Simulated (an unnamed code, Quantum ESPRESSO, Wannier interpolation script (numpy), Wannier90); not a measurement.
# SnSb: intrinsic spin Hall effect, part 2 of 2

Aim: the intrinsic spin Hall conductivity of SnSb and its change with filling.

Quantum ESPRESSO and Wannier90; PBE, plane waves, spinors with spin–orbit coupling; Wannier interpolation.

So far. Step 2 (The state with spin–orbit coupling): The run, held to time reversal, converged; its Fermi energy lies at 10.31 eV on this program's zero.

## 7. Check of the interpolation

Level of this step: PBE plane-wave DFT on spinors with spin-orbit coupling, PseudoDojo norm-conserving fully relativistic potentials; Wannier interpolation (Wannier90).

Before any sum the model is held against the path.

The input, w.win:

```
(the same file with)
geninterp = true
```

Run with:

```console
$ OMP_NUM_THREADS=1 postw90.x w > geninterp.out
```

Output:

```text
[excerpt: banners, tables of k-points and intermediate centres left out]
                                    SYSTEM
                                    ------
                              Lattice Vectors (Ang)
                    a_1     0.000000   3.065000   3.065000
                    a_2     3.065000   0.000000   3.065000
                    a_3     3.065000   3.065000   0.000000
                   Unit Cell Volume:      57.58660  (Ang^3)
                        Reciprocal-Space Vectors (Ang^-1)
                    b_1    -1.024989   1.024989   1.024989
                    b_2     1.024989  -1.024989   1.024989
                    b_3     1.024989   1.024989  -1.024989
 *----------------------------------------------------------------------------*
 |   Site       Fractional Coordinate          Cartesian Coordinate (Ang)     |
 +----------------------------------------------------------------------------+
 | sn   1   0.00000   0.00000   0.00000   |    0.00000   0.00000   0.00000    |
 | sb   1   0.50000   0.50000   0.50000   |    3.06500   3.06500   3.06500    |
 *----------------------------------------------------------------------------*
 *-------------------------------- POSTW90 -----------------------------------*
 |  Number of Wannier Functions               :                16             |
 |  Number of electrons per state             :                 1             |
 |  Scissor shift applied to conduction bands :             0.000             |
 |  Number of valence bands                   :       not defined             |
 |  Fermi energy (eV)                         :             0.000             |
 |  Output verbosity (1=low, 5=high)          :                 1             |
 |  Timing Level (1=low, 5=high)              :                 1             |
[... cut ...]
 |  Global interpolation k-points defined     :                 F             |
 *----------------------------------------------------------------------------*
 *----------------------------------------------------------------------------*
 *------------------------Generic Band Interpolation--------------------------*
 |  Compute Properties at given k-points      :                 T             |
 |  Calculate band gradients                  :                 F             |
 |  Write data into a single file             :                 T             |
 *----------------------------------------------------------------------------*
 *---------------------------------- K-MESH ----------------------------------*
 +----------------------------------------------------------------------------+
 |                    Distance to Nearest-Neighbour Shells                    |
 |                    ------------------------------------                    |
 |          Shell             Distance (Ang^-1)          Multiplicity         |
 |          -----             -----------------          ------------         |
 +----------------------------------------------------------------------------+
 | The b-vectors are chosen automatically                                     |
 | The following shells are used:                       1                     |
 +----------------------------------------------------------------------------+
 |                        Shell   # Nearest-Neighbours                        |
 |                        -----   --------------------                        |
 |                          1               8                                 |
 +----------------------------------------------------------------------------+
 | Completeness relation is fully satisfied [Eq. (B1), PRB 56, 12847 (1997)]  |
 +----------------------------------------------------------------------------+
 |                  b_k Vectors (Ang^-1) and Weights (Ang^2)                  |
 |                  ----------------------------------------                  |
 |            No.         b_k(x)      b_k(y)      b_k(z)        w_b           |
 |            ---        --------------------------------     --------        |
 +----------------------------------------------------------------------------+
 |                           b_k Directions (Ang^-1)                          |
 |                           -----------------------                          |
 |            No.           x           y           z                         |
 |            ---        --------------------------------                     |
 +----------------------------------------------------------------------------+
 Reading restart information from file w.chk :
 written on   at 20:48:51 ... done
 *---------------------------------------------------------------------------*
 |                      Generic Band Interpolation routines                  |
 *---------------------------------------------------------------------------*
 |                                All done.                                  |
 *---------------------------------------------------------------------------*
 *===========================================================================*
 *===========================================================================*
 All done: postw90 exiting
```

Wannier model against the run's bands. The electronic bands at the labelled points (eV, zero at the Fermi level; # counts the bands kept):

| point | #5 | #6 | #7 | #8 | #9 | #10 | #11 | #12 |
| --- | --- | --- | --- | --- | --- | --- | --- | --- |
| Γ | -0.40 | -0.40 | -0.40 | -0.40 | 4.18 | 4.18 | 5.01 | 5.01 |
| halfway | -1.68 | -1.68 | -0.96 | -0.96 | 4.12 | 4.12 | 5.28 | 5.28 |
| X | -2.96 | -2.96 | -2.55 | -2.55 | 2.70 | 2.70 | 6.60 | 6.60 |
| halfway | -2.63 | -2.61 | -2.16 | -2.13 | 4.20 | 4.35 | 5.99 | 6.02 |
| U | -2.04 | -1.99 | -1.36 | -1.32 | 4.55 | 4.60 | 5.34 | 5.38 |
| halfway | -3.60 | -3.47 | 0.84 | 0.84 | 1.73 | 1.73 | 7.10 | 7.23 |
| K | -2.04 | -2.00 | -1.36 | -1.31 | 4.55 | 4.60 | 5.33 | 5.39 |
| halfway | 0.23 | 0.26 | 1.34 | 1.45 | 1.51 | 1.59 | 2.15 | 2.16 |
| Γ | -0.40 | -0.40 | -0.40 | -0.40 | 4.18 | 4.18 | 5.01 | 5.01 |
| halfway | -0.28 | -0.28 | 0.89 | 0.89 | 2.34 | 2.34 | 2.83 | 2.83 |
| L | 0.17 | 0.17 | 0.81 | 0.81 | 1.23 | 1.23 | 1.47 | 1.47 |

The same for DFT:

| point | #5 | #6 | #7 | #8 | #9 | #10 | #11 | #12 |
| --- | --- | --- | --- | --- | --- | --- | --- | --- |
| Γ | -0.40 | -0.40 | -0.40 | -0.40 | 4.18 | 4.18 | 5.01 | 5.01 |
| X | -2.96 | -2.96 | -2.55 | -2.55 | 2.70 | 2.70 | 6.60 | 6.60 |
| U | -2.21 | -2.21 | -1.50 | -1.50 | 4.48 | 4.48 | 4.66 | 4.66 |
| K | -2.21 | -2.21 | -1.50 | -1.50 | 4.48 | 4.48 | 4.66 | 4.66 |
| Γ | -0.40 | -0.40 | -0.40 | -0.40 | 4.18 | 4.18 | 5.01 | 5.01 |
| L | 0.17 | 0.17 | 0.81 | 0.81 | 1.23 | 1.23 | 1.47 | 1.47 |

Numbers from this step:

| Property | Result |
| --- | --- |
| miss along the path near the Fermi energy, r.m.s. | 0.0608 eV |
| miss along the path near the Fermi energy, largest | 0.1809 eV |

## 8. Berry-phase sums

The spin Berry curvature peaks sharply where spin–orbit coupling splits states near the Fermi energy, so the sum is repeated on finer meshes, and a temperature smooths the occupation step.

A script takes Wannier90's subspace and gauge as they are, with no iterations of its own, and reads the exact spin matrices. Pairs of states closer than 0.02 eV are damped in the spin and orbital sums (the key broadening serves the optics alone). Meshes are rounded to multiples of the Wannier mesh, and the results are averaged over the point group, which imposes its zeros and equalities. 

The input, berry.in:

```
seed = w
model = wannier90
reduce_mesh = true
fermi_energy = 10.31427
temperature = 300
threads = 2
electrons = 9
meshes = 28 28 28  60 60 60  88 88 88
outer_window = -1.46 18.4
frozen_window = -1.46 12.0
broadening = 0.05
```

Run with:

```console
$ python berry.py berry.in
```

Output:

```text
Wannier interpolation of Berry-phase quantities

 bands 26, functions 16, k-points 64 (4 4 4), neighbours 8
 states in the outer window: 16 to 24; frozen: 10 to 14
 subspace: Omega_I = 28.6640 A^2 [...]; least singular value of the projections 8.28e-12; [...]; share on the trial orbitals 0.9898
 total spread 42.6674 A^2
   n      centre (A)                     spread (A^2)
   1    0.0000    0.0000    0.0000     1.7506
   2    0.0000    0.0000    0.0000     1.7506
   3   -0.0018   -0.0023    0.0000     3.2197
   4   -0.0027    0.0008    0.0000     3.2197
   5    0.0000   -0.0007   -0.0017     3.2196
   6    0.0000   -0.0018    0.0007     3.2197
[...]
sums are averaged over 96 operations of the point group (48 with time reversal)
 Fermi level of the model for 9 electrons at 300 K: 10.3691 eV (+55 meV from the typed one)
 model ready after 1 s

 anomalous Hall conductivity at the Fermi level (S/cm)
   mesh            T = 0: yz          zx          xy    |  T: yz          zx          xy       seconds   points summed
   28   28   28          0.0         0.0         0.0  |         0.0         0.0         0.0       5.8     21952
   60   60   60          0.0         0.0         0.0  |         0.0         0.0         0.0       2.1      7680
   88   88   88          0.0         0.0         0.0  |         0.0         0.0         0.0       5.6     20992
 mesh 28 28 28: spin Hall z:xy x:yz y:zx     116.2     116.2     116.2; orbital   -1205.0   -1205.0   -1205.0; Nernst   0.000   0.000   0.000
 mesh 60 60 60: spin Hall z:xy x:yz y:zx     115.4     115.4     115.4; orbital   -1203.1   -1203.1   -1203.1; Nernst   0.000   0.000   0.000
 mesh 88 88 88: spin Hall z:xy x:yz y:zx     115.6     115.6     115.6; orbital   -1203.6   -1203.6   -1203.6; Nernst   0.000   0.000   0.000
 largest part removed by the averaging on the shifted mesh 28 28 28 (noise of model and mesh): ahc 0, shc 1, ohc 6

 at the Fermi level, T = 300 K: states below 9.000, density of states 1.048 /eV a cell
[...]
plasma energies xx yy zz (eV):    8.692    8.692    8.692
[...]
spin Hall conductivity ((hbar/e) S/cm); rows current, columns field
   x         0.0        0.0        0.0
             0.0        0.0      115.6
             0.0     -115.6        0.0
   y         0.0        0.0     -115.6
             0.0        0.0        0.0
           115.6        0.0        0.0
   z         0.0      115.6        0.0
          -115.6        0.0        0.0
             0.0        0.0        0.0
 orbital (atom-centred) Hall conductivity ((hbar/e) S/cm); rows current, columns field
   x         0.0        0.0        0.0
             0.0        0.0    -1203.6
             0.0     1203.6        0.0
   y         0.0        0.0     1203.6
             0.0        0.0        0.0
         -1203.6        0.0        0.0
   z         0.0    -1203.6        0.0
          1203.6        0.0        0.0
             0.0        0.0        0.0
[...]
done after 15 s
```

Wall time 15 s (2 threads); peak memory 0.12 GiB; 29 s of CPU time.

The model misses the run's bands near the Fermi energy by more than 50 meV r.m.s. or 400 meV, so its sums are not taken as properties.

Read from the output:

```
least singular value of the projections            : 8.28e-12
miss along the path near the Fermi energy, r.m.s.  : 0.0608 eV
miss along the path near the Fermi energy, largest : 0.1809 eV
```

## 9. Spin Hall conductivity by postw90

postw90 gives one component by its own formula, as a check of size and sign.

The input, w.win:

```
(the same file with)
berry = true
berry_task = shc
shc_method = qiao
berry_kmesh = 28 28 28
shc_alpha = 1
shc_beta = 2
shc_gamma = 3
kubo_adpt_smr = false
kubo_smr_fixed_en_width = 0.02
fermi_energy_min = 9.3143
fermi_energy_max = 11.3143
fermi_energy_step = 0.1
```

Run with:

```console
$ OMP_NUM_THREADS=1 mpirun -n 2 postw90.x w > shc.out
```

Output:

```text
[excerpt: banners, tables of k-points and intermediate centres left out]
                                    SYSTEM
                                    ------
                              Lattice Vectors (Ang)
                    a_1     0.000000   3.065000   3.065000
                    a_2     3.065000   0.000000   3.065000
                    a_3     3.065000   3.065000   0.000000
                   Unit Cell Volume:      57.58660  (Ang^3)
                        Reciprocal-Space Vectors (Ang^-1)
                    b_1    -1.024989   1.024989   1.024989
                    b_2     1.024989  -1.024989   1.024989
                    b_3     1.024989   1.024989  -1.024989
 *----------------------------------------------------------------------------*
 |   Site       Fractional Coordinate          Cartesian Coordinate (Ang)     |
 +----------------------------------------------------------------------------+
 | sn   1   0.00000   0.00000   0.00000   |    0.00000   0.00000   0.00000    |
 | sb   1   0.50000   0.50000   0.50000   |    3.06500   3.06500   3.06500    |
 *----------------------------------------------------------------------------*
 *-------------------------------- POSTW90 -----------------------------------*
 |  Number of Wannier Functions               :                16             |
 |  Number of electrons per state             :                 1             |
 |  Scissor shift applied to conduction bands :             0.000             |
 |  Number of valence bands                   :       not defined             |
 |  Fermi energy     :      21 steps from    9.314 to   11.314 eV             |
 |  Output verbosity (1=low, 5=high)          :                 1             |
 |  Timing Level (1=low, 5=high)              :                 1             |
[... cut ...]
 +----------------------------------------------------------------------------+
 | Completeness relation is fully satisfied [Eq. (B1), PRB 56, 12847 (1997)]  |
 +----------------------------------------------------------------------------+
 |                  b_k Vectors (Ang^-1) and Weights (Ang^2)                  |
 |                  ----------------------------------------                  |
 |            No.         b_k(x)      b_k(y)      b_k(z)        w_b           |
 |            ---        --------------------------------     --------        |
 +----------------------------------------------------------------------------+
 |                           b_k Directions (Ang^-1)                          |
 |                           -----------------------                          |
 |            No.           x           y           z                         |
 |            ---        --------------------------------                     |
 +----------------------------------------------------------------------------+
 Reading restart information from file w.chk :
 written on   at 20:48:51 ... done
 Reading overlaps from w.mmn in get_AA_R
 Reading spin matrices from w.spn in get_SS_R : Created
 Reading spin matrices from w.spn in get_SHC_R : Created
 Reading overlaps from w.mmn in get_SHC_R
 Properties calculated in module  b e r r y
   * Spin Hall Conductivity
     Qiao's SHC (Phys.Rev.B 98.214402)
     Fermi energy scan
 Calculation started
   k-points       wall      diff
 Interpolation grid: 28 28 28
 Using fixed smearing
       fixed smearing width    0.020 eV
 Output data files related to Spin Hall conductivity:
   * w-shc-fermiscan.dat
 All done: postw90 exiting
```

T = 0 K, mesh [28, 28, 28]. The spin Hall conductivity, z:xy by shift of the Fermi energy, zero at the Fermi energy typed for the model:

| shift of the Fermi energy (eV) | spin Hall conductivity, z:xy ((hbar/e) S/cm) |
| --- | --- |
| -1.000 | 232 |
| -0.900 | 203 |
| -0.800 | 252 |
| -0.700 | 153 |
| -0.600 | 49.1 |
| -0.500 | 115 |
| -0.400 | -87.6 |
| -0.300 | -59.5 |
| -0.200 | -17.8 |
| -0.100 | 181 |
| 0.000 | -17.8 |
| 0.100 | 20.2 |
| 0.200 | 90.6 |
| 0.300 | 97 |
| 0.400 | 99 |
| 0.500 | 131 |
| 0.600 | 186 |
| 0.700 | 251 |
| 0.800 | 337 |
| 0.900 | 401 |
| 1.000 | 616 |

The scan is centred on the Fermi energy typed for the model. At zero temperature and on this coarse mesh it is a rough check.

## 10. Summary of results

```yaml
hall_conductivities: none obtained
```

In words: No Hall value is taken from this chain: the model missed its limits, as told above.

[Logs and program files are shortened in this print: banners, set-up blocks, solver, clock and traceback lines can be left out without a mark of their own.]

[Logs are printed without paths, hosts, clocks, repeated set-up lines and the standing remarks that a program may print on its own settings, such as how far it seeks lower states.]

[Hosts, paths, dates, database ids (printed as entryN), source tags and the programs' standing remarks are cut or masked in the printed files.]

[Where a cell is said to come from a database of computed structures, the database is the Materials Project.]

[Lattice constants of own cells that a recipe calls measured were typed without a cited source.]

[This study's Quantum ESPRESSO runs used version 7.5.]
